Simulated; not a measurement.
# Preparing EuAl2S4 (Cccm) as a host crystal, part 4 of 4

Aim: the runs on the perfect crystal EuAl2S4 (Cccm) that a defect calculation needs first.

Plane-wave PAW DFPT, PBEsol+U; dielectric tensors, Born charges and zone-centre modes of the host; PAW set soft_1 (the session's first sound run).

So far. Step 2 (Dielectric tensors of the host): The principal values of the electronic dielectric tensor are 5.05, 5.06 and 5.42. The principal values of the static dielectric tensor are 8.33, 8.87 and 9.58.

## 6. Defect free supercell at the zone centre

Level of this step: plane-wave PAW DFT, PBEsol+U; single point of the defect-free host, a test of the k-point sampling; PAW set soft_1.

The supercell is run at the zone centre, to see how far that sampling misses the dense mesh.

System of this step: EuAl2S4 (Cccm). The cell holds 56 atoms: 8 Eu, 16 Al and 32 S. Cell: a = 14.560 Å, b = 11.898 Å, c = 11.856 Å, α = 75.6°, β = 52.3°, γ = 52.1°.

Contents of pristine.sampling_gamma/input.yaml:

```yaml
crystal:
  lattice:
    - [0.0, 10.2707721416, 10.3194351751]
    - [5.9215512578, 0.0, 10.3194351751]
    - [5.9215512578, 10.2707721416, 0.0]
  atoms:
    - { symbol: Eu, position: [0.375, 0.875, 0.125], spin: 7.0 }
    - { symbol: Eu, position: [0.375, 0.875, 0.625], spin: 7.0 }
    - { symbol: Eu, position: [0.875, 0.375, 0.125], spin: 7.0 }
    - { symbol: Eu, position: [0.875, 0.375, 0.625], spin: 7.0 }
    - { symbol: Eu, position: [0.125, 0.625, 0.375], spin: -7.0 }
    - { symbol: Eu, position: [0.125, 0.625, 0.875], spin: -7.0 }
    - { symbol: Eu, position: [0.625, 0.125, 0.375], spin: -7.0 }
    - { symbol: Eu, position: [0.625, 0.125, 0.875], spin: -7.0 }
    - { symbol: Al, position: [0.1184905565, 0.8815094433, 0.1197392347] }
    - { symbol: Al, position: [0.1184905565, 0.8815094433, 0.6197392347] }
    - { symbol: Al, position: [0.6184905565, 0.3815094433, 0.1197392347] }
    - { symbol: Al, position: [0.6184905565, 0.3815094433, 0.6197392347] }
    - { symbol: Al, position: [0.3815094433, 0.6184905565, 0.3802607655] }
    - { symbol: Al, position: [0.3815094433, 0.6184905565, 0.8802607655] }
    - { symbol: Al, position: [0.8815094433, 0.1184905565, 0.3802607655] }
    - { symbol: Al, position: [0.8815094433, 0.1184905565, 0.8802607655] }
    - { symbol: Al, position: [0.3697392347, 0.1302607655, 0.3684905565] }
    - { symbol: Al, position: [0.3697392347, 0.1302607655, 0.8684905565] }
    - { symbol: Al, position: [0.8697392347, 0.6302607655, 0.3684905565] }
    - { symbol: Al, position: [0.8697392347, 0.6302607655, 0.8684905565] }
    - { symbol: Al, position: [0.1302607655, 0.3697392347, 0.1315094433] }
    - { symbol: Al, position: [0.1302607655, 0.3697392347, 0.6315094433] }
    - { symbol: Al, position: [0.6302607655, 0.8697392347, 0.1315094433] }
    - { symbol: Al, position: [0.6302607655, 0.8697392347, 0.6315094433] }
    - { symbol: S, position: [0.3242718811, 0.6757281198, 0.0918856406] }
    - { symbol: S, position: [0.3242718811, 0.6757281198, 0.5918856406] }
    - { symbol: S, position: [0.8242718811, 0.1757281198, 0.0918856406] }
    - { symbol: S, position: [0.8242718811, 0.1757281198, 0.5918856406] }
    - { symbol: S, position: [0.1757281198, 0.8242718811, 0.4081143586] }
    - { symbol: S, position: [0.1757281198, 0.8242718811, 0.9081143586] }
    - { symbol: S, position: [0.6757281198, 0.3242718811, 0.4081143586] }
    - { symbol: S, position: [0.6757281198, 0.3242718811, 0.9081143586] }
    - { symbol: S, position: [0.3418856406, 0.1581143586, 0.0742718811] }
    - { symbol: S, position: [0.3418856406, 0.1581143586, 0.5742718811] }
    - { symbol: S, position: [0.8418856406, 0.6581143586, 0.0742718811] }
    - { symbol: S, position: [0.8418856406, 0.6581143586, 0.5742718811] }
    - { symbol: S, position: [0.1581143586, 0.3418856406, 0.4257281198] }
    - { symbol: S, position: [0.1581143586, 0.3418856406, 0.9257281198] }
    - { symbol: S, position: [0.6581143586, 0.8418856406, 0.4257281198] }
    - { symbol: S, position: [0.6581143586, 0.8418856406, 0.9257281198] }
    - { symbol: S, position: [0.4166894335, 0.9166894335, 0.3333105665] }
    - { symbol: S, position: [0.4166894335, 0.9166894335, 0.8333105665] }
    - { symbol: S, position: [0.9166894335, 0.4166894335, 0.3333105665] }
    - { symbol: S, position: [0.9166894335, 0.4166894335, 0.8333105665] }
    - { symbol: S, position: [0.0833105665, 0.0833105665, 0.1666894335] }
    - { symbol: S, position: [0.0833105665, 0.0833105665, 0.6666894335] }
    - { symbol: S, position: [0.5833105665, 0.5833105665, 0.1666894335] }
    - { symbol: S, position: [0.5833105665, 0.5833105665, 0.6666894335] }
    - { symbol: S, position: [0.083310566, 0.583310566, 0.166689434] }
    - { symbol: S, position: [0.083310566, 0.583310566, 0.666689434] }
    - { symbol: S, position: [0.583310566, 0.083310566, 0.166689434] }
    - { symbol: S, position: [0.583310566, 0.083310566, 0.666689434] }
    - { symbol: S, position: [0.416689434, 0.416689434, 0.333310566] }
    - { symbol: S, position: [0.416689434, 0.416689434, 0.833310566] }
    - { symbol: S, position: [0.916689434, 0.916689434, 0.333310566] }
    - { symbol: S, position: [0.916689434, 0.916689434, 0.833310566] }
magnetization:
  spin_polarized: true
  initial_magnetization: 0
  spin_locking: { lock_magnetization: hard }
basis:
  ecutwfc: 420
  xc_grid: 2
hamiltonian:
  xc: pbesol
  hubbard:
    sites: [{ species: Eu, l: f, u_eff: 6.0 }]
    projectors: ortho-atomic
  pseudopotentials: { kind: paw, paw: { folder: soft_1 }, xc_functional: pbe }
kpoints:
  mp_grid: { grid: [1, 1, 1] }
scf:
  occupations: { method: fermi_dirac, width: 0.01 }
  max_iter: 100
  lower_state_search: "off"
checkpoint:
  write: "../pristine.sampling_gamma.run"
  compress: false
  write_wavefunctions: false
  write_every: 100000
```

The run is started by

```console
> dft run input.yaml --threads 4 --pin off --max-ram 9420MiB --backend cpu --events-out ev --progress --plain --runs-dir out
```

Numbers of over 12 decimals in the logs are rounded to 6 here.

The log of the run:

```text
[...]
Crystal: 56 atoms, lattice volume = 1255.233 Å³
Basis set: ecut = 420 eV, 24579 PW (Γ), exchange–correlation on 200×160×160 points (8 copies of the dense FFT grid, shifted against one another)
Bands: 244, of which v1, the nominal top of the filled ones, is band 188 counted from 1 (187 counted from 0)
Symmetry: 16 space group operations
[...]
k-points: 1
[...]
Starting moments: Σ|m| = 56 μB on 8 of 56 sites
[...]
SCF iter   1: F=—  HF=-106096.985755 eV  |F-HF|=—  |Δ(HF+E_count)|=         —  Δρ=1.29e-1 (↑1.29e-1 ↓1.29e-1)  dr2=3.50e1  dr2_m=1.84e2  M=0.000 μB ∫|m|=58.229 μB  β_m=0.30  ethr=3.10e-3  ⟨swp⟩=11.0  Hψ=2644  notcnv=0  defer=64
[...]
SCF iter  12: F=-106107.164925 eV  HF=-106107.164924 eV  |F-HF|=6.90e-9  |Δ(HF+E_count)|=   9.31e-8  Δρ=2.91e-7 (↑2.45e-7 ↓2.91e-7)  dr2=4.78e-9  dr2_m=6.34e-11  M=0.000 μB ∫|m|=56.980 μB  ethr=2.66e-11  ⟨swp⟩=24.5  Hψ=4729  notcnv=0
SCF 1 converged in 12 iterations: F = -106107.164925 eV  dr2 = 4.78e-9
[...]
SCF converged after 12 iterations
[...]
Magnetization: 0.0000 μB (188.0000 up, 188.0000 down)
Absolute magnetization: 56.9796 μB (∫|ρ↑−ρ↓|, with the PAW one-centre terms)
[...]
Per-site moments (μB) at R_I (Å): [(6.895754, 1.257335), (6.895754, 1.257335), (6.895754, 1.257335), [... 53 left out ...]
Free energy (F): -106107.164925 eV
[...]
Internal energy: -106107.164925 eV  (E = F + TS)
E sigma→0 (E₀):  -106107.164925 eV
Fermi energy:    7.191205 (↑ 7.191200, ↓ 7.191210) eV
[...]
Occupation matrices written to <dir>
```

The job ended after 26 s (4 threads of Arm Neoverse V1, shared host; peak memory 2.2 GiB; 1.7 min of CPU time).

Numbers from this step:

| Item | Value |
| --- | --- |
| integral of the absolute spin density | 56.98 μB |
| spin contamination | 28.07 |

## 7. What came out

| Item | Value |
| --- | --- |
| electronic dielectric constant | principal values (5.05, 5.06, 5.42) |
| static dielectric constant | principal values (8.33, 8.87, 9.58) |
| supercell relaxed in its symmetry less the displaced and relaxed one | 0.000 eV |
| energy an atom at the zone centre alone less that on the dense mesh | 0.005 eV |

What this shows: Step 4: The energy fell by 0.998 eV from the randomly displaced start; the atoms end within 0.005 Å of the sites as typed, once the mean shift is taken out. The displaced cell ends within 0.01 eV of the symmetric one relaxed in its symmetry, so no lower structure shows in this supercell. The k-mesh can miss the band edges, so this gap is an upper bound at this level. All at zero temperature.

[Logs are printed without paths, hosts, clocks, repeated set-up lines and the standing remarks that a program may print on its own settings, such as how far it seeks lower states.]

[Hosts, paths, dates, database ids (printed as entryN), source tags and the programs' standing remarks are cut or masked in the printed files.]

[Runs of the host that timed out are not shown.]

[For some hosts the program warned that the k-mesh of the response run may be too coarse for force constants and the static dielectric constant; such warnings are not always shown.]
